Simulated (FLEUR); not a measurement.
# Collinear magnetic orders of ErAs with FLEUR

A self-consistent run ends on one state, which hangs on the start. Several orders of ErAs are started in FLEUR and their energies compared.

Main program and level: FLEUR MaX-R8.1; PBE with U = 6 eV on Er f; all-electron FLAPW, Dirac cores, scalar-relativistic bands.

The database entry behind the starting cell differs from later determinations by our own check (about 0.2 % short), so it need not match the best structure at ambient conditions.

## 1. The structure

It takes space group Fm-3m (No. 225, cubic). Conventional cell: a = 5.732 Å, b = 5.732 Å, c = 5.732 Å, α = 90.00°, β = 90.00°, γ = 90.00°. Nearest to Er lie 6 As at 2.87 Å. Nearest to As lie 6 Er at 2.87 Å. Farther neighbours are not listed.

Structure file:

```cif
data_structure
_symmetry_space_group_name_H-M 'Fm-3m'
_symmetry_Int_Tables_number 225
_cell_length_a 5.7320
_cell_length_b 5.7320
_cell_length_c 5.7320
_cell_angle_alpha 90.000
_cell_angle_beta 90.000
_cell_angle_gamma 90.000
_cell_volume 188.33
loop_
_atom_site_label
_atom_site_type_symbol
_atom_site_symmetry_multiplicity
_atom_site_Wyckoff_symbol
_atom_site_fract_x
_atom_site_fract_y
_atom_site_fract_z
_atom_site_occupancy
Er1 Er 4 a 0.00000 0.00000 0.00000 1
As1 As 4 b 0.50000 0.00000 0.00000 1
```

## 2. Order 1, typed as ferro +

The parallel start comes first: it shows whether parallel moments hold. A Hubbard U acts on the open shell, since semilocal functionals spread its electrons too much.

The file n_mmp_mat seeds the f occupations with whole cubic orbitals by Hund's first rule, so that the U acts from the first pass. inpgen writes inp.xml from crystal.txt; cutoffs, mixing, functional, smearing and local orbitals are then set in the file. The k list default-1 (kpts.xml, not shown) is a Γ-centred 8×8×8 mesh; where the ranks do not divide the number of points, some are split in two of half the weight.

Input file inp.xml:

```
<?xml version="1.0" encoding="UTF-8" standalone="no"?>
<fleurInput fleurInputVersion="0.39">
   <comment>
      ErAs
   </comment>
   <calculationSetup>
      <cutoffs Kmax="3.6" Gmax="10.8" GmaxXC="10.8" numbands="0"/>
      <scfLoop itmax="130" minDistance="0.0001" maxIterBroyd="15" imix="Anderson" alpha="0.05" precondParam="0.0" spinf="2.0" sdNocoIR="T"/>
      <coreElectrons ctail="T" frcor="F" kcrel="0" coretail_lmax="0"/>
      <xcFunctional name="pbe" relativisticCorrections="F"/>
      <magnetism jspins="2"/>
      <soc l_soc="F" theta="0.0" phi="0.0" spav="F"/>
      <expertModes spex="0" secvar="F"/>
      <geometryOptimization l_f="F" forcealpha="1.0" forcemix="BFGS" epsdisp="0.00001" epsforce="0.00001"/>
      <ldaU l_linMix="F" mixParam="0.05" spinf="1.0"/>
   </calculationSetup>
   <cell>
      <bzIntegration valenceElectrons="37.0" mode="hist" fermiSmearingEnergy="0.00293995">
         <kPointListSelection listName="default-1"/>
         <xi:include xmlns:xi="http://www.w3.org/2001/XInclude" href="kpts.xml"> </xi:include>
      </bzIntegration>
      <xi:include xmlns:xi="http://www.w3.org/2001/XInclude" href="sym.xml"> </xi:include>
      <bulkLattice scale="1.0">
         <bravaisMatrix>
            <row-1>    0.0000000000000000     5.4159550731035999     5.4159550731035999</row-1>
            <row-2>    5.4159550731035999     0.0000000000000000     5.4159550731035999</row-2>
            <row-3>    5.4159550731035999     5.4159550731035999     0.0000000000000000</row-3>
         </bravaisMatrix>
      </bulkLattice>
   </cell>
   <atomSpecies>
      <species name="Erbium (Er3.001" element="Er" atomicNumber="68">
         <mtSphere radius="2.64" gridPoints="873" logIncrement="0.015"/>
         <atomicCutoffs lmax="10" lnonsphr="8"/>
         <electronConfig flipSpins="F">
            <coreConfig>(1s1/2) (2s1/2) (2p1/2) (2p3/2) (3s1/2) (3p1/2) (3p3/2) (4s1/2) (3d3/2) (3d5/2) (4p1/2) (4p3/2) (4d3/2) (4d5/2)</coreConfig>
            <valenceConfig>(5s1/2) (5p1/2) (5p3/2) (6s1/2) (4f5/2) (4f7/2)</valenceConfig>
            <stateOccupation state="(4f5/2)" spinUp="3.0" spinDown="2.1428571428571"/>
            <stateOccupation state="(4f7/2)" spinUp="4.0" spinDown="2.8571428571429"/>
         </electronConfig>
         <energyParameters s="6" p="6" d="5" f="4"/>
         <ldaU l="3" U="6.0" J="0.0" l_amf="F"/>
         <lo type="SCLO" l="0" n="5" eDeriv="0"/>
         <lo type="SCLO" l="1" n="5" eDeriv="0"/>
      </species>
      <species name="Arsenic (As)" element="As" atomicNumber="33">
         <mtSphere radius="2.64" gridPoints="873" logIncrement="0.014"/>
         <atomicCutoffs lmax="10" lnonsphr="8"/>
         <electronConfig flipSpins="F">
            <coreConfig>(1s1/2) (2s1/2) (2p1/2) (2p3/2) (3s1/2) (3p1/2) (3p3/2)</coreConfig>
            <valenceConfig>(4s1/2) (3d3/2) (3d5/2) (4p1/2) (4p3/2)</valenceConfig>
            <stateOccupation state="(4p1/2)" spinUp="0.500000" spinDown="0.500000"/>
            <stateOccupation state="(4p3/2)" spinUp="1.000000" spinDown="1.000000"/>
         </electronConfig>
         <energyParameters s="4" p="4" d="3" f="4"/>
      </species>
   </atomSpecies>
   <atomGroups>
      <atomGroup species="Erbium (Er3.001">
         <relPos label="                   1">.0000000000 .0000000000 .0000000000</relPos>
         <force calculate="T" relaxXYZ="TTT"/>
      </atomGroup>
      <atomGroup species="Arsenic (As)">
         <relPos label="                   2">1.000/2.000 1.000/2.000 1.000/2.000</relPos>
         <force calculate="T" relaxXYZ="TTT"/>
      </atomGroup>
   </atomGroups>
   <output dos="F" band="F" slice="F">
      <bandDOS minEnergy="-.5*Htr" maxEnergy="0.5*Htr" sigma="0.015" storeEVData="T"/>
      <plotting iplot="0" polar="F">
         <plot TwoD="T" vec1="  1.0  0.0  0.0" vec2="  0.0  1.0  0.0" vec3="  0.0  0.0  1.0" zero="  0.0  0.0  0.0" file="plot"/>
      </plotting>
      <moessbauerParams electricFieldGradient="F" isomerShift="F" coreHyperfine="F" valenceHyperfine="F"/>
   </output>
</fleurInput>
```

Input file crystal.txt:

```
ErAs
&input film=F cartesian=F /
0.00000000000  2.86600000000  2.86600000000
2.86600000000  0.00000000000  2.86600000000
2.86600000000  2.86600000000  0.00000000000
1.8897261246
1.0 1.0 1.0

2
68 0.00000000000  0.00000000000  0.00000000000 : 3.001
33 0.50000000000  0.50000000000  0.50000000000

&kpt div1=8 div2=8 div3=8 gamma=T /
```

On the command line:

```sh
OMP_NUM_THREADS=1 inpgen -f crystal.txt > inpgen.log  # inp.xml is then edited as shown
OMP_NUM_THREADS=1 mpirun -n 4 fleur_MPI > fleur.log
```

Output:

```text
Welcome to FLEUR        (www.flapw.de)
      MaX-Release 8.1          (www.max-centre.eu)

 ========== k-point set info ==========
 Selected k-point list: default-1
 k-point list type: mesh
 0 x 0 x 0
 Number of k points: 32

 ------------Calculation Setup---------------------------
 Number of MPI-tasks      :            4
 Number of PE/node        :            4
 Number of OMP-threads    :            1
 k-points in parallel     :            4
 pe's per k-point         :            1
 No of k-point loops      :            8
 Eigenvalue solver        :       lapack
 Number of basis functions:          274
 Approximate size of matrices (H+S) per k-point:         0.001 GB
 --------------------------------------------------------
 Iteration:     1   Distance:      50.99352825 me/bohr^3
 Iteration:     2   Distance:      47.19395347 me/bohr^3
 Iteration:     3   Distance:      38.67784139 me/bohr^3
 Iteration:     4   Distance:     109.87130354 me/bohr^3
 Invalid elements in DFT+U matrix after mixing:
 Reset of history
 Iteration:     5   Distance:     100.02898544 me/bohr^3
 Iteration:     6   Distance:     105.27482310 me/bohr^3
 Iteration:     7   Distance:      22.82601743 me/bohr^3
 Iteration:     8   Distance:      21.88936363 me/bohr^3
 Iteration:     9   Distance:       3.91287106 me/bohr^3
 Iteration:    10   Distance:       0.91353253 me/bohr^3
 Iteration:    11   Distance:       0.71046632 me/bohr^3
 Iteration:    12   Distance:       0.66679783 me/bohr^3
 Iteration:    13   Distance:       0.31870017 me/bohr^3
 Iteration:    14   Distance:       0.30337227 me/bohr^3
 Iteration:    15   Distance:       0.03937141 me/bohr^3
 Iteration:    16   Distance:       0.00684429 me/bohr^3
 Iteration:    17   Distance:       0.00540264 me/bohr^3
 Iteration:    18   Distance:       0.00063463 me/bohr^3
 Iteration:    19   Distance:       0.00079500 me/bohr^3
 Iteration:    20   Distance:       0.00012781 me/bohr^3
 Iteration:    21   Distance:       0.00011807 me/bohr^3
 Iteration:    22   Distance:       0.00007864 me/bohr^3

 ********************************************************************
 Run finished successfully
 Stop message:
   all done
 ********************************************************************

--- out.xml (last complete iteration) ---
<iteration numberForCurrentRun="   22" overallNumber="   22">
         [... left out ...]
         <bandgap value="0.1224802369" units="eV"/>
         <sumValenceSingleParticleEnergies value="-14.7450430893" units="Htr"/>
         <FermiEnergy value="0.3012516712" units="Htr"/>
         <valenceDensity>
            <mtCharges spin="1">
               <mtCharge atomType="1" total="11.4205520" s="1.0756333" p="2.9953021" d="0.3677339" f="6.9793376"/>
               <mtCharge atomType="2" total="7.1938588" s="0.7877945" p="1.3905636" d="5.0069702" f="0.0059158"/>
            </mtCharges>
            <mtCharges spin="2">
               <mtCharge atomType="1" total="8.4546426" s="1.0725757" p="2.9862018" d="0.3276592" f="4.0657095"/>
               <mtCharge atomType="2" total="7.1953622" s="0.7895528" p="1.3925667" d="5.0056277" f="0.0053091"/>
            </mtCharges>
            <spinDependentCharge spin="1" total="19.9954610" interstitial="1.3810502" mtSpheres="18.6144108"/>
            <spinDependentCharge spin="2" total="17.0045390" interstitial="1.3545342" mtSpheres="15.6500048"/>
            <totalCharge value="37.0000000000"/>
         </valenceDensity>
         [... left out ...]
         <allElectronCharges>
            <spinDependentCharge spin="1" total="51.9954610" interstitial="1.3810697" mtSpheres="50.6143913"/>
            <spinDependentCharge spin="2" total="49.0045390" interstitial="1.3545540" mtSpheres="47.6499850"/>
            <totalCharge value="100.9999999875"/>
         </allElectronCharges>
         <magneticMomentsInMTSpheres units="muBohr">
            <globalMagMoment atomType="1" vec="0.00000   0.00000   2.96591"/>
            <localMagMoment atomType="1" vec="0.00000   0.00000   2.96591"/>
            <globalMagMoment atomType="2" vec="0.00000   0.00000  -0.00150"/>
            <localMagMoment atomType="2" vec="0.00000   0.00000  -0.00150"/>
         </magneticMomentsInMTSpheres>
         <moessbauerParams unitsHFF="kG" unitsIS="e/bohr^3" unitsEFG="Htr/bohr^2">
         </moessbauerParams>
         <totalEnergy value="   -15360.9088218935" units="Htr">
            <sumOfEigenvalues value="    -9335.8014754000">
               <coreElectrons value="-9321.0564323107"/>
               <valenceElectrons value="-14.7450430893"/>
            </sumOfEigenvalues>
            <densityCoulombPotentialIntegral value="-25633.4399343674"/>
            <densityEffectivePotentialIntegral value="-26107.8074150390"/>
            <chargeDenXCDenIntegral value="-363.1881113743"/>
            <FockExchangeEnergyValence value="0.0000000000"/>
            <FockExchangeEnergyCore value="0.0000000000"/>
            <atomTypeDependentContributions atomType="1">
               <electronNucleiInteractionDifferentMTs value="16182.1115841631"/>
               <MadelungTerm value="-34.6428476481"/>
            </atomTypeDependentContributions>
            <atomTypeDependentContributions atomType="2">
               <electronNucleiInteractionDifferentMTs value="2728.4812600927"/>
               <MadelungTerm value="-8.9745054825"/>
            </atomTypeDependentContributions>
            <dftUCorrection value="-1.2035144120"/>
            <tkbTimesEntropy value="0.0001363690"/>
            <freeEnergy value="-15360.9089582625"/>
            <extrapolationTo0K value="-15360.9088900780"/>
         </totalEnergy>
         <ldaUDensityMatrix>
            <densityMatrixFor spin="1" atomType="1" uIndex="1" l="3" U="6.00000000" J="0.00000000">
               (+0.99773,+0.00000) (+0.00000,+0.00000) (+0.00000,+0.00000) (+0.00000,+0.00000) (+0.00131,+0.00000) (+0.00000,+0.00000) (+0.00000,+0.00000)
               (+0.00000,+0.00000) (+0.99550,+0.00000) (+0.00000,+0.00000) (+0.00000,+0.00000) (+0.00000,+0.00000) (+0.00055,+0.00000) (+0.00000,+0.00000)
               (+0.00000,+0.00000) (+0.00000,+0.00000) (+0.99706,+0.00000) (+0.00000,+0.00000) (+0.00000,+0.00000) (+0.00000,+0.00000) (+0.00131,+0.00000)
               (+0.00000,+0.00000) (+0.00000,+0.00000) (+0.00000,+0.00000) (+0.99875,+0.00000) (+0.00000,+0.00000) (+0.00000,+0.00000) (+0.00000,+0.00000)
               (+0.00131,+0.00000) (+0.00000,+0.00000) (+0.00000,+0.00000) (+0.00000,+0.00000) (+0.99706,+0.00000) (+0.00000,+0.00000) (+0.00000,+0.00000)
               (+0.00000,+0.00000) (+0.00055,+0.00000) (+0.00000,+0.00000) (+0.00000,+0.00000) (+0.00000,+0.00000) (+0.99550,+0.00000) (+0.00000,+0.00000)
               (+0.00000,+0.00000) (+0.00000,+0.00000) (+0.00131,+0.00000) (+0.00000,+0.00000) (+0.00000,+0.00000) (+0.00000,+0.00000) (+0.99773,+0.00000)
            </densityMatrixFor>
            <densityMatrixFor spin="2" atomType="1" uIndex="1" l="3" U="6.00000000" J="0.00000000">
               (+0.39143,+0.00000) (+0.00000,+0.00000) (+0.00000,+0.00000) (+0.00000,+0.00000) (-0.46737,+0.00000) (+0.00000,+0.00000) (+0.00000,+0.00000)
               (+0.00000,+0.00000) (+0.99394,+0.00000) (+0.00000,+0.00000) (+0.00000,+0.00000) (+0.00000,+0.00000) (+0.00086,+0.00000) (+0.00000,+0.00000)
               (+0.00000,+0.00000) (+0.00000,+0.00000) (+0.63278,+0.00000) (+0.00000,+0.00000) (+0.00000,+0.00000) (+0.00000,+0.00000) (-0.46737,+0.00000)
               (+0.00000,+0.00000) (+0.00000,+0.00000) (+0.00000,+0.00000) (+0.02941,+0.00000) (+0.00000,+0.00000) (+0.00000,+0.00000) (+0.00000,+0.00000)
               (-0.46737,+0.00000) (+0.00000,+0.00000) (+0.00000,+0.00000) (+0.00000,+0.00000) (+0.63278,+0.00000) (+0.00000,+0.00000) (+0.00000,+0.00000)
               (+0.00000,+0.00000) (+0.00086,+0.00000) (+0.00000,+0.00000) (+0.00000,+0.00000) (+0.00000,+0.00000) (+0.99394,+0.00000) (+0.00000,+0.00000)
               (+0.00000,+0.00000) (+0.00000,+0.00000) (-0.46737,+0.00000) (+0.00000,+0.00000) (+0.00000,+0.00000) (+0.00000,+0.00000) (+0.39143,+0.00000)
            </densityMatrixFor>
         </ldaUDensityMatrix>
         <ldaUDensityMatrixConvergence>
            <distance spin="1" distance="0.000000"/>
            <distance spin="2" distance="0.000001"/>
         </ldaUDensityMatrixConvergence>
         <densityConvergence units="me/bohr^3">
            <chargeDensity spin="1" distance="0.0000540044"/>
            <chargeDensity spin="2" distance="0.0000361856"/>
            <overallChargeDensity distance="0.0000476167"/>
            <spinDensity distance="0.0000786409"/>
         </densityConvergence>
      </iteration>
```

The job ended after 22 s (4 MPI ranks of Intel Xeon Platinum 8488C (Sapphire Rapids), shared host; peak memory 0.25 GiB).

Read from the output:

| Property | Result |
| --- | --- |
| free energy | -417991.6268 eV |
| program's band gap on this mesh (in a metal only a level spacing) | 0.1225 eV |
| magnetization | 2.991 μB |
| final state | ferromagnetic |
| largest moment | 2.966 μB |

After 22 cycles the largest moment stands at 2.97 μB.

[end of part 1 of 3]

[Logs and program files are shortened in this print: banners, set-up blocks, solver, clock and traceback lines can be left out without a mark of their own.]

[Logs are printed without paths, hosts, clocks, repeated set-up lines and the standing remarks that a program may print on its own settings, such as how far it seeks lower states.]

[Hosts, paths, dates, database ids (printed as entryN), source tags and the programs' standing remarks are cut or masked in the printed files.]

[Where a cell is said to come from a database of computed structures, the database is the Materials Project.]
